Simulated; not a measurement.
# Bands by layer and vacuum level of monolayer Hf3Te2, part 2 of 4

How far below the vacuum do the levels of monolayer Hf3Te2 lie, and where along the normal do they sit?

DFT, PBEsol, plane-wave PAW, default files, scalar-relativistic (the session's first sound run).

So far, work function, upper face (eV): step 3 (relaxing the atoms) 4.06.

## 4. Layer-resolved bands, DOS and potential

The main run: bands along the zone's path, the projected DOS and the planar potential.

File input.yaml:

```yaml
crystal:
  lattice:
    - [3.6259211392, 0.0, 0.0]
    - [0.0, 3.6259211392, 0.0]
    - [0.0, 0.0, 21.0823554049]
  atoms:
    - { symbol: Te, position: [0.0, 0.0, 0.642860335] }
    - { symbol: Hf, position: [0.5, 0.5, 0.5800903855] }
    - { symbol: Hf, position: [0.0, 0.0, 0.5] }
    - { symbol: Hf, position: [0.5, 0.5, 0.4199096145] }
    - { symbol: Te, position: [0.0, 0.0, 0.357139665] }
kpoints:
  mp_grid: { grid: [10, 10, 1] }
scf:
  occupations: { method: fermi_dirac, width: 0.05 }
  n_extra_bands: 8
hamiltonian:
  xc: pbesol
  pseudopotentials: { kind: paw }
output:
  forces: true
  write_potential: true
  volumetric_format: []
  efg: { contact_densities: true }
  dos:
    projected: true
    de: 0.05
    e_range: [-30, 12]
    method: { smearing: { sigma: 0.15, scheme: gaussian } }
  eigenstates:
    kpoints:
      - [0.5, 0.5, 0.0]
      - [0.475, 0.475, 0.0]
      - [0.45, 0.45, 0.0]
      - [0.425, 0.425, 0.0]
      - [0.4, 0.4, 0.0]
      - [0.375, 0.375, 0.0]
      # [... 40 more points ...]
      - [0.5, 0.42857143, 0.0]
      - [0.5, 0.46428571, 0.0]
    e_range: [-8.0, 4.0]
    unfold:
      supercell_matrix: [[1, 0, 0], [0, 1, 0], [0, 0, 1]]
      layers:
        axis: 3
        edges: [0.167408, 0.449608, 0.449708, 0.550292, 0.550392, 0.832592]
```

Command:

```console
$ dft run input.yaml --threads 4 --pin off --max-ram 8192MiB --backend cpu --events-out ev --progress --plain --runs-dir out
```

Numbers of over 12 decimals in the logs are rounded to 6 here.

What it wrote:

```text
[...]
Te, Hf: output.efg is read without spin–orbit coupling, which moves field gradients at and beside such atoms by some per cent and up to a factor of two; PAW files take it under magnetization.noncollinear and magnetization.spin_orbit
[...]
Crystal: 5 atoms, lattice volume = 277.176 Å³
Basis set: ecut = 420 eV, 5383 PW (Γ), exchange–correlation on 50×50×288 points (8 copies of the dense FFT grid, shifted against one another)
Bands: 63, of which v1, the nominal top of the filled ones, is band 55 counted from 1 (54 counted from 0)
Symmetry: 16 space group operations
[...]
k-points: 21 of 100
[...]
SCF iter   1: F=—  HF=-60600.113321 eV  |F-HF|=—  |Δ(HF+E_count)|=         —  Δρ=3.62e-3  dr2=1.48e-1  ethr=1.77e-3  ⟨swp⟩=7.6  Hψ=5089  notcnv=0  defer=1
[...]
SCF iter   8: F=-60600.095112 eV  HF=-60600.095112 eV  |F-HF|=4.60e-8  |Δ(HF+E_count)|=   1.87e-7  Δρ=3.19e-6  dr2=2.04e-8  ethr=9.09e-11  ⟨swp⟩=17.1  Hψ=11386  notcnv=0
SCF 1 converged in 8 iterations: F = -60600.095112 eV  dr2 = 2.04e-8
[...]
NSCF: frozen V_eff on 48 k-points
[...]
SCF converged after 8 iterations
Free energy (F): -60600.095112 eV
[...]
Internal energy: -60600.077896 eV  (E = F + TS)
E sigma→0 (E₀):  -60600.086504 eV
Entropy (-TS):   -0.017215 eV (-3.443 meV/atom)
Fermi energy:    4.812682 eV
[...]
--- Forces (eV/Å), atoms counted from 1 ---
  atom   1  Te    -0.00000000     0.00000000     0.13900325
  atom   2  Hf     0.00000000     0.00000000    -0.07846839
  atom   3  Hf     0.00000000     0.00000000     0.00000000
  atom   4  Hf     0.00000000     0.00000000     0.07846839
  atom   5  Te    -0.00000000     0.00000000    -0.13900325
  max |Σ_I F_I| component: 4.73e-29 eV/Å
--- PAW observables at the nuclei: V_zz in 10²¹ V/m², potentials from the cell's mean, atoms counted from 1 ---
  atom   1  Te V_zz =    +6.265242   η = 0.0000   by run symmetry: allowed
            electrostatic potential = -8642.047337 V   contact ρ = 1466639.446822 e/Å³
  atom   2  Hf V_zz =    +9.778101   η = 0.0000   by run symmetry: allowed
            electrostatic potential = -14168.738746 V   contact ρ = 7519066.960394 e/Å³
  atom   3  Hf V_zz =   +27.159796   η = 0.0000   by run symmetry: allowed
            electrostatic potential = -14169.274305 V   contact ρ = 7519096.820879 e/Å³
  atom   4  Hf V_zz =    +9.778101   η = 0.0000   by run symmetry: allowed
            electrostatic potential = -14168.738746 V   contact ρ = 7519066.960394 e/Å³
  atom   5  Te V_zz =    +6.265242   η = 0.0000   by run symmetry: allowed
            electrostatic potential = -8642.047337 V   contact ρ = 1466639.446822 e/Å³
--- Band table (eV; the first three rows and the last of 21) ---
  k-point 0: bands = [... 51 lower, 3.4378, 3.4378, 3.7549, 6.0541, 6.1166, 6.1166, 6.4242, 6.9424, ... 4 higher]
  k-point 1: bands = [... 51 lower, 3.3282, 3.3817, 4.2439, 5.7954, 5.9967, 6.1556, 6.2085, 7.0213, ... 4 higher]
  k-point 2: bands = [... 51 lower, 3.1967, 3.4820, 4.5679, 5.5861, 5.6052, 5.9617, 6.1811, 6.6407, ... 4 higher]
  k-point 20: bands = [... 51 lower, 2.4446, 4.1534, 4.1534, 4.6935, 4.6935, 5.7863, 6.8317, 8.1863, ... 4 higher]
```

Wall time 5.7 s (4 threads of AMD EPYC 9B45 (Zen 5), shared host); peak memory 1.1 GiB.

This step gave:

- free energy: -60600.0951 eV
- energy at zero smearing: -60600.0865 eV
- smearing term TS: 0.01722 eV
- Fermi energy: 4.813 eV
- zero of energy: Fermi level
- share of occupied states in no projected shell: 0.0048 of the occupied states in the window
- DOS at the Fermi level: 2.183 states/eV/cell
- work function, upper face: 4.022 eV
- work function, lower face: 4.022 eV

A(k,E), total over k along the path and E. Zero: Fermi level.

Ten even steps from '_' (0.0 eV⁻¹) to '@' (7.6 eV⁻¹), each cell a mean:
```
____________..==::==##%%####++==----::::--**--..____________
::::::________..++--....::..::====--==::::__..::______..::::
____..==========::==++##%%##++----::----::::____::--==::____
::::..__________..--==::..::++**++--..______..__..::____::::
____________..::::::____________::--::________==::__________
==::______..::::--..________________::++==--::..::..____::==
--++**++**====--__..::..____::::..::..__....::::::--==##++--
::::--==----::________..::::______::--==--::::--::::==--::::
______________::::::--##@@%%##++--______::--::::====..______
____..::::::::::::::==::__::....--==--::----==--..__::..____
::::..____________--==::::::--____..--==++==--==--::....::::
::::::::::______--==..______..--..____::::::::....::..::::::
__________::--****::::::::::::::....::________..::__::::____
::::::::..::****..____________..--..______________::....::::
____..--**%%--__::::..______..::::::::::::::::::::::--::____
@@@@%%**++::::..____..::::::..__....________________..++@@@@
______________..::______________..::..____________::==::____
__________________::::::::::::::....----______--++::________
______________________________________::======::____________
____________________________________________________________
____________________________________________________________
____________________________________________________________
```
Columns: k along the path (Å⁻¹) from 0 to 2.96; rows upwards: E (eV) from -7.7 to 2.55.

A(k,E), top over k along the path and E. Zero: Fermi level.

Ten even steps from '_' (0.0 eV⁻¹) to '@' (3.6 eV⁻¹), each cell a mean:
```
______________--::::++++++++==--::::....::==::______________
::....__________==--..__......::--::::::..__....______....::
____..========--::::--======--::....::--....____::::--::____
::::______________..::..__..::==--::________..____..____::::
______________......____________..::..________::..__________
....______......::..________________..::::....__..______....
..::::::--::::..__..::..____::::......____..........::--::..
__....::....__________..::::______....::........__..::....__
______________......--##@@##**==::______..::::..::..________
________..........::==::__::....--==--::------..____________
__________________--==......::______..--------==--::..______
::::::::..______--==________..::______::::::::....::..::::::
__________::--**++......__....::__..::________..::__::..____
::::::::..::**++..____________..--..______________::..__::::
____..--++##--__::::..______..::::::............::::--::____
@@@@%%**==....______..::::::..____..________________..++@@@@
______________....________________....____________::==::____
__________________..............____--::______--==::________
______________________________________::======::____________
____________________________________________________________
____________________________________________________________
____________________________________________________________
```
Columns: k along the path (Å⁻¹) from 0 to 2.96; rows upwards: E (eV) from -7.7 to 2.55.

A(k,E), middle over k along the path and E. Zero: Fermi level.

Ten even steps from '0' (0.00 eV⁻¹) to '9' (3.16 eV⁻¹), each cell a mean:
```
000000032245453222113531000000
111000003201212322221010000011
000111221357974321221100001000
000000001243235553000010010000
000000022200000013300003100000
641001134100000000156421220036
578776630000000011101233346975
334655200000000013443234225433
000000132211012220001222572000
002333322100000000001123214200
442000000012221012333210000244
000000000000000221000000000000
000000001233332100000000000000
000100010000000000000000000000
000002000000000000111111100000
000000100000000000000000000000
000000011000000001000000000000
000000000111111110100000000000
000000000000000000000000000000
000000000000000000000000000000
000000000000000000000000000000
000000000000000000000000000000
```
Columns: k along the path (Å⁻¹) from 0 to 2.96; rows upwards: E (eV) from -7.7 to 2.55.

Peaks of A(k,E) at the labelled points: for each region the eleven nearest the zero at most, each over 6 % of that point's highest, and the highest may be left out; weight and spread sum the levels within three half widths or 0.3 eV, so near peaks share levels. Peaks of the spectral function, the first 40 of 84 rows:

| point | weight on | E (eV) | A (1/eV) | weight near the peak | rms spread of levels (eV) |
| --- | --- | --- | --- | --- | --- |
| M | total | -4.7 | 24.88 | 4 | 0.001 |
| M | total | -3.72 | 6.347 | 1 | 0 |
| M | total | -2.8 | 6.501 | 1 | 0 |
| M | total | -2.36 | 6.324 | 1 | 0 |
| M | total | -0.66 | 12.86 | 2 | 0 |
| M | total | -0.12 | 12.87 | 2 | 0 |
| M | total | 0.98 | 6.327 | 1 | 0 |
| M | total | 2.02 | 6.408 | 1 | 0 |
| M | top | -4.7 | 12.28 | 1.974 | 0.001 |
| M | top | -3.72 | 2.82 | 0.444 | 0 |
| M | top | -2.8 | 3.083 | 0.479 | 0 |
| M | top | -2.36 | 0.844 | 0.127 | 0 |
| M | top | -0.66 | 2.626 | 0.408 | 0 |
| M | top | -0.12 | 2.608 | 0.404 | 0 |
| M | top | 0.98 | 2.894 | 0.459 | 0 |
| M | top | 2.02 | 2.442 | 0.381 | 0 |
| M | middle | -3.72 | 0.704 | 0.111 | 0 |
| M | middle | -2.36 | 4.634 | 0.745 | 0 |
| M | middle | -0.66 | 7.592 | 1.182 | 0 |
| M | middle | -0.12 | 7.635 | 1.189 | 0 |
| M | middle | 0.98 | 0.537 | 0.081 | 0 |
| M | middle | 2.02 | 1.523 | 0.237 | 0 |
| Γ | total | -4.58 | 6.397 | 1 | 0 |
| Γ | total | -3.34 | 6.395 | 1 | 0 |
| Γ | total | -2.36 | 6.44 | 1 | 0 |
| Γ | total | -1.4 | 20.51 | 4 | 0.025 |
| Γ | total | -1.06 | 6.933 | 1 | 0 |
| Γ | total | 1.3 | 15.58 | 3 | 0.029 |
| Γ | total | 1.62 | 6.768 | 1 | 0 |
| Γ | total | 2.14 | 7.32 | 3 | 0.123 |
| Γ | total | 2.28 | 7.769 | 3 | 0.123 |
| Γ | total | 2.44 | 7.464 | 4 | 0.174 |
| Γ | top | -4.58 | 2.999 | 0.47 | 0 |
| Γ | top | -3.34 | 1.236 | 0.191 | 0 |
| Γ | top | -2.36 | 1.906 | 0.294 | 0 |
| Γ | top | -1.4 | 9.935 | 1.94 | 0.025 |
| Γ | top | -1.06 | 3.191 | 0.459 | 0 |
| Γ | top | 1.3 | 3.267 | 0.673 | 0.031 |
| Γ | top | 1.62 | 2.711 | 0.415 | 0 |
| Γ | top | 2.14 | 1.884 | 1.124 | 0.115 |

The DOS has structure finer than the step of the table below, so its rows give means over 2 eV, whole bins alone (the curve runs from -30.0 to 2.33 eV). Peaks (eV: height): total -11.9: 96.0, -11.4: 47.0; Hf 4f -11.9: 93.6, -11.3: 44.4; Hf 5d -1.0: 3.98, -0.5: 5.20, 0.8: 3.12, 1.4: 4.19; Te 5p -4.3: 2.77, -3.4: 3.19, -2.7: 2.10, -2.3: 2.13; Te 5s -12.0: 2.11, -11.6: 2.56.

* holds the states left over by the projection beside any projected weight of its own. The DOS by E, zero at the Fermi level; means over each step; 7 of 9 lines; values in states/eV/cell:

| E (eV) | total | Hf 4f | Hf 5d | Te 5p | Te 5s | Hf 6s | Hf 6p* |
| --- | --- | --- | --- | --- | --- | --- | --- |
| -16 | 0 | 0 | 0 | 0 | 0 | 0 | 0 |
| -14 | 0.00149 | 0 | 6.4e-5 | 6.3e-6 | 9.7e-4 | 4.1e-4 | 4.6e-6 |
| -12 | 22.9 | 20.9 | 0.218 | 0.0440 | 1.47 | 0.186 | 0.0195 |
| -10 | 0.129 | 0.0543 | 0.0137 | 8.9e-4 | 0.0590 | 3.9e-4 | 5.3e-4 |
| -8 | 0 | 0 | 0 | 0 | 0 | 0 | 0 |
| -6 | 1.14 | 7.5e-4 | 0.189 | 0.603 | 0.0463 | 0.279 | 0.0186 |
| -4 | 3.19 | 0.00228 | 0.840 | 1.93 | 0.0763 | 0.274 | 0.0631 |
| -2 | 3.43 | 0.00266 | 1.67 | 1.42 | 0.0426 | 0.221 | 0.0802 |
| 0 | 3.45 | 0.00199 | 2.82 | 0.332 | 0.0305 | 0.121 | 0.147 |

This run's widths, added to any smearing of the DOS itself: Gaussian 0.2 eV, Lorentzian 0.05 eV plus 0.05 an eV of depth. The intensity by binding energy, zero at the Fermi level; values in % of the maximum within 13 eV:

| binding energy (eV) | 21.2 eV | 150 eV | 1486.7 eV | 2150 eV | 9251.7 eV |
| --- | --- | --- | --- | --- | --- |
| -1 | 0.931 | 0.0979 | 0.120 | 0.139 | 0.400 |
| 0 | 28.5 | 0.248 | 0.871 | 1.36 | 6.31 |
| 1 | 76.7 | 0.533 | 2.22 | 3.58 | 19.0 |
| 2 | 62.6 | 0.576 | 1.93 | 3.11 | 19.0 |
| 3 | 37.6 | 0.501 | 1.30 | 2.06 | 13.9 |
| 4 | 39.2 | 0.575 | 1.42 | 2.23 | 15.1 |
| 5 | 29.9 | 0.618 | 1.28 | 1.94 | 13.6 |
| 6 | 11.8 | 0.580 | 0.852 | 1.12 | 6.25 |
| 7 | 1.27 | 0.691 | 0.730 | 0.763 | 1.39 |
| 8 | 0.552 | 1.11 | 1.14 | 1.16 | 1.54 |
| 9 | 0.327 | 2.10 | 2.14 | 2.16 | 2.57 |
| 10 | 0.220 | 5.54 | 5.66 | 5.69 | 6.49 |
| 11 | - | 38.4 | 39.6 | 39.8 | 45.1 |
| 12 | - | 83.9 | 83.7 | 83.8 | 86.2 |
| 13 | - | 9.22 | 9.27 | 9.39 | 13.4 |
| 14 | - | 2.84 | 2.86 | 2.89 | 3.63 |
| 15 | - | 1.37 | 1.38 | 1.40 | 1.80 |
| 16 | - | 0.804 | 0.817 | 0.829 | 1.15 |
| 17 | - | 0.529 | 0.541 | 0.553 | 0.860 |
| 18 | - | 0.375 | 0.387 | 0.399 | 0.720 |
| 19 | - | 0.279 | 0.293 | 0.306 | 0.662 |
| 20 | - | 0.217 | 0.232 | 0.247 | 0.659 |
| 21 | - | 0.174 | 0.191 | 0.210 | 0.703 |
| 22 | - | 0.143 | 0.164 | 0.187 | 0.799 |
| 23 | - | 0.120 | 0.147 | 0.177 | 0.967 |
| 24 | - | 0.103 | 0.140 | 0.179 | 1.25 |
| 25 | - | 0.0914 | 0.143 | 0.200 | 1.73 |
| 26 | - | 0.0843 | 0.165 | 0.253 | 2.63 |
| 27 | - | 0.0843 | 0.225 | 0.381 | 4.57 |
| 28 | - | 0.101 | 0.405 | 0.741 | 9.80 |
| 29 | - | 0.188 | 1.11 | 2.13 | 29.6 |

Maxima picked by a test of local sharpness, so broad peaks and shoulders can be missing; peaks within 0.45 eV of a curve's cut are left out. Valence peaks, by row:

| photon energy (eV) | binding energy (eV) | height (% of the maximum within 13 eV) | main shell | its share (%) |
| --- | --- | --- | --- | --- |
| 21.2 | 4.3 | 50.37 | Te 5p | 58.3 |
| 21.2 | 3.4 | 53.24 | Te 5p | 58.44 |
| 21.2 | 2.15 | 64.89 | Hf 5d | 61.92 |
| 21.2 | 0.9 | 80.84 | Hf 5d | 86.91 |
| 21.2 | 0.45 | 100 | Hf 5d | 93.8 |
| 150 | 11.8 | 100 | Hf 4f | 99.24 |
| 1487 | 11.8 | 100 | Hf 4f | 98.96 |
| 2150 | 11.8 | 100 | Hf 4f | 98.15 |
| 2150 | 0.45 | 4.469 | Hf 5d | 88.76 |
| 9252 | 11.75 | 100 | Hf 4f | 71.88 |
| 9252 | 4.3 | 19.58 | Te 5p | 59.54 |
| 9252 | 3.4 | 19.19 | Te 5p | 64.36 |
| 9252 | 2.2 | 19.91 | Te 5p | 50.26 |
| 9252 | 0.9 | 19.95 | Hf 5d | 64.84 |
| 9252 | 0.45 | 21.14 | Hf 5d | 81.51 |

From the Fermi level. Table of planar mean, electrostatic potential by z:

| z (Å) | planar mean, electrostatic potential (eV) |
| --- | --- |
| 0.0 | 4.02 |
| 0.5 | 4.02 |
| 1.0 | 4.02 |
| 1.5 | 4.02 |
| 2.0 | 4.02 |
| 2.5 | 4.02 |
| 3.0 | 4.02 |
| 3.5 | 4.02 |
| 4.0 | 4.02 |
| 4.5 | 4.01 |
| 5.0 | 3.99 |
| 5.5 | 3.86 |
| 6.0 | 3.33 |
| 6.5 | 0.919 |
| 7.0 | -2.57 |
| 7.5 | -0.866 |
| 8.0 | -6.96 |
| 8.5 | -10.1 |
| 9.0 | -8.81 |
| 9.5 | -6.15 |
| 10.0 | -6.22 |
| 10.5 | -7.56 |
| 11.0 | -6.62 |
| 11.5 | -5.74 |
| 12.0 | -8.56 |
| 12.5 | -9.86 |
| 13.0 | -8.17 |
| 13.5 | -1.24 |
| 14.0 | -2.35 |
| 14.5 | 0.109 |
| 15.0 | 3.13 |
| 15.5 | 3.82 |
| 16.0 | 3.98 |
| 16.5 | 4.01 |
| 17.0 | 4.02 |
| 17.5 | 4.02 |
| 18.0 | 4.02 |
| 18.5 | 4.02 |
| 19.0 | 4.02 |
| 19.5 | 4.02 |
| 20.0 | 4.02 |
| 20.5 | 4.02 |

Shapes are the site's partial DOS without matrix elements, which overweights lines from ligand s bands. Table of intensity, Hf L-beta5 by emission energy less the core level's binding energy, zero at the Fermi level; read off at these points:

| emission energy less the core level's binding energy (eV) | intensity, Hf L-beta5 (% of the unpolarised maximum) |
| --- | --- |
| -29.0 | 1.43 |
| -28.0 | 1.47 |
| -27.0 | 1.52 |
| -26.0 | 1.60 |
| -25.0 | 1.71 |
| -24.0 | 1.85 |
| -23.0 | 2.03 |
| -22.0 | 2.25 |
| -21.0 | 2.52 |
| -20.0 | 2.85 |
| -19.0 | 3.26 |
| -18.0 | 3.78 |
| -17.0 | 4.47 |
| -16.0 | 5.39 |
| -15.0 | 6.66 |
| -14.0 | 8.41 |
| -13.0 | 10.7 |
| -12.0 | 12.9 |
| -11.0 | 14.5 |
| -10.0 | 15.8 |
| -9.0 | 18.0 |
| -8.0 | 22.3 |
| -7.0 | 29.5 |
| -6.0 | 40.1 |
| -5.0 | 53.8 |
| -4.0 | 68.9 |
| -3.0 | 84.1 |
| -2.0 | 96.6 |
| -1.3 | 100.0 |
| -1.0 | 99.2 |
| 0.0 | 85.2 |
| 1.0 | 61.9 |

Window up to 2.3 eV; the window's lower edge cuts through Hf 5p, whose entries are artefacts of the cut. Shell moments, by row:

| element | shell | occupied states an atom | centre of occupied part (eV) | rms width of occupied part (eV) | centre up to the window's top (eV) | rms width up to the window's top (eV) |
| --- | --- | --- | --- | --- | --- | --- |
| Te | 5s | 1.707 | -10.94 | 2.523 | -10.64 | 3.136 |
| Te | 5p | 4.209 | -3.518 | 1.682 | -3.122 | 2.104 |
| Hf | 6s | 0.7096 | -5.287 | 4.057 | -4.376 | 4.416 |
| Hf | 5p | 1.352 | -29.87 | 0.09314 | -29.87 | 0.09314 |
| Hf | 6p* | 0.1878 | -2.827 | 2.955 | -0.5753 | 3.013 |
| Hf | 5d | 3.176 | -2.421 | 2.974 | -1.016 | 2.976 |
| Hf | 4f | 14 | -11.67 | 0.3208 | -11.67 | 0.3484 |

Shapes are the site's partial DOS without matrix elements, which overweights lines from ligand s bands. Emission peaks, by row:

| line | energy (eV) | height (%) |
| --- | --- | --- |
| Hf L-beta5 | -1.3 | 100 |

The spectra weight each projected shell by its atomic cross section (Dirac–Hartree–Slater) and angular factor, for linear light with the analyser at 0° from the polarisation. Broadening, on top of any smearing of the DOS itself: a Gaussian of 0.2 eV and a Lorentzian of 0.05 eV plus 0.05 times the binding energy (full widths), Fermi edge at 77 K. Each atom is damped by exp[−depth/(λ cos θ)], θ = 45° from the normal, λ from the universal curve. Curves are cut 10 eV under the photon energy, above any shell that the free atom's threshold puts out of reach, or at the lower edge of the window: 10.4 eV at 21.2 eV, 30 eV at 150 eV, 30 eV at 1486.7 eV, 30 eV at 2150 eV and 30 eV at 9251.7 eV. A star in tables and legends marks shells that hold the states left over by the projection (0.5 % of the filled ones), a stand-in for orbitals that the files don't project on. Dipole terms alone, which is rough above 3 keV; no background, satellites or final-state effects.

(Part 2 of 4 ends here.)

[Logs are printed without paths, hosts, clocks, repeated set-up lines and the standing remarks that a program may print on its own settings, such as how far it seeks lower states.]

[Hosts, paths, dates, database ids (printed as entryN), source tags and the programs' standing remarks are cut or masked in the printed files.]

[Maps of the electrostatic potential energy from the program leave out the sawtooth potential of an applied field or a dipole correction, so their vacuum need not be flat; work functions include it.]
